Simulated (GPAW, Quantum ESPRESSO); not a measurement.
# Near-edge structure at the S K edge of YS (Fm-3m), part 2 of 2

Aim: the S K edge of YS (Fm-3m) by two routes, a Lanczos recursion (XSpectra) and a sum over empty bands (GPAW), to see which features are robust.

Quantum ESPRESSO 7.5 and GPAW 26.7.0; core-hole supercells, plane-wave PAW LDA.

So far. Step 10 (Ground state of the crystal (GPAW)): The mesh shows no gap, so the system is treated as a metal and the core electron is put at the Fermi level (neutral cell). Step 11 (Spectrum without a core hole, S atom 2 (GPAW)): Main maxima below 24 eV (height): 3.5 eV (1.57), 7.3 eV (2.13), 12.1 eV (0.86) and 17.1 eV (0.89). 

**13. Spectrum with XCH, S atom 2 (GPAW)**

The holes are 5.5 Å apart. The excited electron is kept in the cell, where it fills the lowest empty states and screens the hole. After the field has converged, empty bands are computed with the density fixed and the dipole matrix elements are summed.

xas.py

```python
import numpy as np
from ase import Atoms
from ase.parallel import parprint, paropen
from gpaw import GPAW, PW, FermiDirac, Mixer, MixerDif, setup_paths
from gpaw.test import gen
setup_paths.insert(0, '.')
gen('S', name='fch1s', xcname='LDA', corehole=(1, 0, 1), write_xml=True)
from gpaw.mpi import world
world.barrier()

atoms = Atoms('Y4S4',
    cell=[[0, 0, 5.4873],
     [5.4873, 0, 0],
     [0, 5.4873, 0]],
    scaled_positions=[[0.5, 0.5, 0.5],
     [0.5, 0, 0],
     [0, 0, 0.5],
     [0, 0.5, 0],
     [0, 0, 0],
     [0, 0.5, 0.5],
     [0.5, 0.5, 0],
     [0.5, 0, 0.5]],
    pbc=True)
atoms.calc = calc = GPAW(legacy_gpaw=True, mode=PW(500), xc='LDA', setups={4: 'fch1s'},
    kpts={'size': (5, 5, 5), 'gamma': True}, occupations=FermiDirac(0.1),
    charge=-1, mixer=Mixer(0.1, 5, 50), maxiter=150,
    convergence={'density': 0.0001}, txt='scf.txt')
energy = atoms.get_potential_energy() + calc.get_reference_energy()
ef = calc.get_fermi_level()
out = dict(energy=energy, fermi=ef, forces=atoms.get_forces().tolist())
parprint(f'all-electron energy {energy:.4f} eV, Fermi level {ef:.4f} eV')
ev = np.array([[calc.get_eigenvalues(k, s) for k in range(len(calc.get_ibz_k_points()))] for s in range(calc.get_number_of_spins())])
out['homo'], out['lumo'], out['counts'] = ev[ev < ef].max(), ev[ev > ef].min(), sorted(set((ev < ef).sum((0, 2)).tolist()))
out['filled'] = (ev[:, 0] < ef).sum(1).tolist()

from ase.units import Ha
from gpaw.xas import dipole_matrix_elements
nb = int(calc.get_number_of_electrons() / 2) + 121
top, nb = nb, nb + 8 + nb // 12
nscf = calc.fixed_density(kpts={'size': (6, 6, 6), 'gamma': True}, nbands=nb,
    convergence={'bands': top, 'eigenstates': 1e-5}, maxiter=60, txt='nscf.txt')
cell = atoms.cell.array
ops = [cell.T @ U.T @ np.linalg.inv(cell.T) for U in nscf.wfs.kd.symmetry.op_scc]
E = np.arange(-6, 34, 0.1)
fwhm = np.interp(E, [4, 25], [0.9, 3.5])
Y, X, zero, highest = 0, 0, 1e9, 1e9
for spin in range(nscf.get_number_of_spins()):
    wfs = nscf.wfs
    A = dipole_matrix_elements(wfs.setups[4])
    eps = np.zeros((wfs.kd.nibzkpts, nb))
    d = np.zeros((3, A.shape[1], wfs.kd.nibzkpts, nb), complex)
    for kpt in wfs.kpt_u:
        if kpt.s == spin and 4 in kpt.P_ani:
            eps[kpt.k] = kpt.eps_n * Ha
            d[:, :, kpt.k] = (kpt.weight * wfs.nspins / 2) ** 0.5 * np.inner(A, kpt.P_ani[4])
    world.sum(eps)
    world.sum(d)
    T = np.einsum('amkn,bmkn->abkn', d, d.conj()).real
    T = sum(np.einsum('ai,ijkn,bj->abkn', R, T, R) for R in ops) / len(ops)
    empty = eps > ef
    zero, highest = min(zero, eps[empty].min()), min(highest, eps[:, top - 1].min())
    lines = [(eps, T, empty)] if spin == 0 else lines + [(eps, T, empty)]
for eps, T, empty in lines:
    f = np.einsum('aakn->akn', T).reshape(3, -1)
    x = eps.ravel() - zero
    w = np.interp(x, E, fwhm) / 2.35482
    g = np.exp(-0.5 * ((E[:, None] - x) / w) ** 2) / (w * (2 * np.pi) ** 0.5)
    Y = Y + (f * empty.ravel()) @ g.T
    X = X + (f * ~empty.ravel()) @ g.T
out.update(E=E.round(2).tolist(), xas=Y.tolist(), xes=X.tolist(), zero=zero, valid=highest - zero, nk=len(eps), nb=nb)
for i in range(0, len(E), 10):
    parprint(f'{E[i]:7.2f}', *(f'{v:10.3e}' for v in Y[:, i]))
import json
with paropen('out.json', 'w') as f:
    json.dump(out, f)
```

Command:

```sh
$ OMP_NUM_THREADS=1 mpirun -n 4 gpaw python xas.py
```

The S K spectrum, S atom 2, excited-electron core hole (neutral cell) (energy from the lowest empty level; intensity scaled to a mean of 1 over the first 20 eV):

| E (eV) | intensity |
| --- | --- |
| -2.0 | 0.00 |
| -1.5 | 0.00 |
| -1.0 | 0.00 |
| -0.5 | 0.05 |
| 0.0 | 0.29 |
| 0.5 | 0.59 |
| 1.0 | 0.78 |
| 1.5 | 1.44 |
| 2.0 | 1.85 |
| 2.5 | 1.61 |
| 3.0 | 1.90 |
| 3.5 | 1.63 |
| 4.0 | 0.85 |
| 4.5 | 1.37 |
| 5.0 | 1.73 |
| 5.5 | 1.34 |
| 6.0 | 1.23 |
| 6.5 | 1.48 |
| 7.0 | 1.43 |
| 7.5 | 1.20 |
| 8.0 | 1.16 |
| 8.5 | 1.08 |
| 9.0 | 0.83 |
| 9.5 | 0.59 |
| 10.0 | 0.52 |
| 10.5 | 0.61 |
| 11.0 | 0.74 |
| 11.5 | 0.81 |
| 12.0 | 0.82 |
| 12.5 | 0.80 |
| 13.0 | 0.80 |
| 13.5 | 0.77 |
| 14.0 | 0.72 |
| 14.5 | 0.68 |
| 15.0 | 0.70 |
| 15.5 | 0.76 |
| 16.0 | 0.82 |
| 16.5 | 0.86 |
| 17.0 | 0.85 |
| 17.5 | 0.82 |
| 18.0 | 0.79 |
| 18.5 | 0.76 |
| 19.0 | 0.77 |
| 19.5 | 0.81 |
| 20.0 | 0.85 |
| 20.5 | 0.89 |
| 21.0 | 0.92 |
| 21.5 | 0.92 |
| 22.0 | 0.91 |
| 22.5 | 0.91 |
| 23.0 | 0.93 |
| 23.5 | 0.99 |
| 24.0 | 1.08 |
| 24.5 | 1.18 |
| 25.0 | 1.28 |
| 25.5 | 1.36 |
| 26.0 | 1.40 |
| 26.5 | 1.39 |
| 27.0 | 1.32 |
| 27.5 | 1.21 |
| 28.0 | 1.08 |
| 28.5 | 0.95 |
| 29.0 | 0.83 |
| 29.5 | 0.74 |
| 30.0 | 0.70 |
| 30.5 | 0.69 |
| 31.0 | 0.71 |

Main maxima below 24 eV (height): 2.0 eV (1.85), 3.2 eV (1.97), 4.9 eV (1.75), 6.7 eV (1.52), 11.7 eV (0.82) and 16.7 eV (0.86). 

The total-energy difference is 2475.02 eV. With the free-atom term of -16.82 eV for this edge, the photon energy is 2458.20 eV.

**14. The two programs side by side**

The line shapes differ (Lorentzian half width 0.4 eV up to 4 eV, rising linearly to 1.75 eV at 25 eV (not a setting of the program: the run's 0.4 eV curve was folded afterwards with a further Lorentzian above 4 eV), against Gaussian full width 0.9 eV up to 4 eV, rising linearly to 3.5 eV at 25 eV), so both get a further Gaussian of 1.5 eV full width before they are compared; the Lorentzian tails remain.

| E (eV) | XSpectra | GPAW |
| --- | --- | --- |
| -2.00 | 0.09 | 0.00 |
| -1.25 | 0.14 | 0.03 |
| -0.50 | 0.28 | 0.16 |
| 0.25 | 0.56 | 0.47 |
| 1.00 | 0.94 | 0.95 |
| 1.75 | 1.33 | 1.46 |
| 2.50 | 1.54 | 1.68 |
| 3.25 | 1.52 | 1.58 |
| 4.00 | 1.39 | 1.35 |
| 4.75 | 1.40 | 1.40 |
| 5.50 | 1.37 | 1.41 |
| 6.25 | 1.32 | 1.37 |
| 7.00 | 1.27 | 1.34 |
| 7.75 | 1.15 | 1.20 |
| 8.50 | 1.01 | 1.00 |
| 9.25 | 0.84 | 0.76 |
| 10.00 | 0.74 | 0.62 |
| 10.75 | 0.75 | 0.68 |
| 11.50 | 0.80 | 0.77 |
| 12.25 | 0.81 | 0.80 |
| 13.00 | 0.81 | 0.78 |
| 13.75 | 0.78 | 0.74 |
| 14.50 | 0.77 | 0.71 |
| 15.25 | 0.78 | 0.74 |
| 16.00 | 0.82 | 0.81 |
| 16.75 | 0.83 | 0.84 |
| 17.50 | 0.83 | 0.82 |
| 18.25 | 0.81 | 0.79 |
| 19.00 | 0.82 | 0.79 |
| 19.75 | 0.85 | 0.83 |
| 20.50 | 0.89 | 0.88 |
| 21.25 | 0.91 | 0.91 |
| 22.00 | 0.91 | 0.92 |
| 22.75 | 0.93 | 0.94 |
| 23.50 | 0.96 | 1.01 |
| 24.25 | 1.02 | 1.13 |
| 25.00 | 1.08 | 1.27 |
| 25.75 | 1.10 | 1.35 |
| 26.50 | 1.09 | 1.35 |
| 27.25 | 1.03 | 1.25 |
| 28.00 | 0.94 | 1.08 |
| 28.75 | 0.84 | 0.90 |
| 29.50 | 0.78 | 0.77 |
| 30.25 | 0.75 | 0.71 |
| 31.00 | 0.75 | 0.71 |

|  | XSpectra | GPAW |
| --- | --- | --- |
| k mesh of the spectrum | 6×6×6 | 6×6×6 |
| cutoff (eV) | 599 | 500 |
| highest intensity below 16 eV after the common broadening, eV (height) | 2.8 (1.55) | 2.6 (1.69) |
| zero, corrected photon energy (eV) | 2458.7 | 2458.2 |
| core time, hole field and spectrum | 6 min | – |

**15. What the core hole does**

XSpectra's curves. Both curves are counted from their own zero, so only the shift of weight within the empty states shows.

| E (eV) | no hole | XCH |
| --- | --- | --- |
| -2.0 | 0.05 | 0.07 |
| -1.0 | 0.09 | 0.12 |
| 0.0 | 0.31 | 0.40 |
| 1.0 | 0.58 | 0.81 |
| 2.0 | 0.89 | 1.60 |
| 3.0 | 1.34 | 1.68 |
| 4.0 | 1.23 | 1.00 |
| 5.0 | 0.92 | 1.58 |
| 6.0 | 1.33 | 1.18 |
| 7.0 | 2.03 | 1.41 |
| 8.0 | 1.65 | 1.21 |
| 9.0 | 1.32 | 0.88 |
| 10.0 | 0.80 | 0.52 |
| 11.0 | 0.67 | 0.81 |
| 12.0 | 1.09 | 0.78 |
| 13.0 | 0.68 | 0.90 |
| 14.0 | 0.85 | 0.75 |
| 15.0 | 0.59 | 0.63 |
| 16.0 | 0.97 | 0.88 |
| 17.0 | 0.91 | 0.98 |
| 18.0 | 0.89 | 0.80 |
| 19.0 | 0.76 | 0.74 |
| 20.0 | 0.58 | 0.91 |
| 21.0 | 0.88 | 1.11 |
| 22.0 | 0.96 | 1.04 |
| 23.0 | 0.78 | 0.74 |
| 24.0 | 0.80 | 1.04 |
| 25.0 | 1.22 | 1.49 |
| 26.0 | 1.43 | 1.44 |
| 27.0 | 1.44 | 1.57 |
| 28.0 | 1.69 | 0.98 |
| 29.0 | 1.07 | 0.69 |
| 30.0 | 0.72 | 0.56 |
| 31.0 | 0.84 | 0.74 |
| 32.0 | 0.64 | 0.94 |

With each curve scaled to its own mean, the area from −2 to 6 eV with the hole is 7.9 against 6.1, and the centre of weight from −1 to 20 eV moves by -0.5 eV: the hole pulls the absorber's empty states down.

**16. Summary of results**

```
absorber and edge                                     : S K, atom 2 of the ground-state input (counted from 1)
surroundings                                          : 6 Y at 2.74 Å (octahedral, site symmetry m-3m)
highest intensity below 16 eV (XSpectra, narrow line) : 3.2 eV above the zero, height 1.77
photon energy of the zero, with the added terms       : 2458.7 eV (raw 2475.5 eV; LDA puts this hole about 9 eV below PBE, itself good to a few eV)
```

The two programs agree closely: 7 % r.m.s. remains over the first 14 eV after a relative shift of 0.0 eV, and their photon-energy zeros differ by 0.5 eV. In XSpectra the S K edge of atom 2, with 6 Y at 2.74 Å (octahedral, site symmetry m-3m), has its highest intensity of the first 16 eV at 3.2 eV above the zero, near 2462 eV in photon energy (LDA puts this hole about 9 eV below PBE, itself good to a few eV), 1.8 times the mean level of the first 20 eV (Lorentzian half width 0.4 eV). In XSpectra: With each curve scaled to its own mean, the area from −2 to 6 eV with the hole is 7.9 against 6.1, and the centre of weight from −1 to 20 eV moves by -0.5 eV: the hole pulls the absorber's empty states down. In GPAW: With each curve scaled to its own mean, the area from −2 to 6 eV with the hole is 8.0 against 6.0, and the centre of weight from −1 to 20 eV moves by -0.5 eV: the hole pulls the absorber's empty states down. 3 further runs of this session are left out of this account as redundant. The primitive cell holds an odd number of electrons, so a spin-paired run has to come out metallic; that is right for a metal, but some such compounds are magnetic or distorted insulators. The holes are only 5.5 Å apart, so the shape is probably not converged with cell size; no larger cell was run here. Lifetime broadening is put in by hand, and intensities beyond about 20 eV depend on it and on the partial waves; weight that the partial waves miss at high energy is lost. The structure is a published determination, not relaxed.

[Logs are printed without paths, hosts, clocks, repeated set-up lines and the standing remarks that a program may print on its own settings, such as how far it seeks lower states.]

[Hosts, paths, dates, database ids (printed as entryN), source tags and the programs' standing remarks are cut or masked in the printed files.]

[Lists of maxima count a maximum above −3 eV only where it reaches 4 % of the highest in the window and stands out from its surroundings by 2 % of it (1.5 % where it reaches 55 %); shoulders and weaker maxima are passed over, and of the rest the first, up to two pre-edge ones and the few strongest are named.]
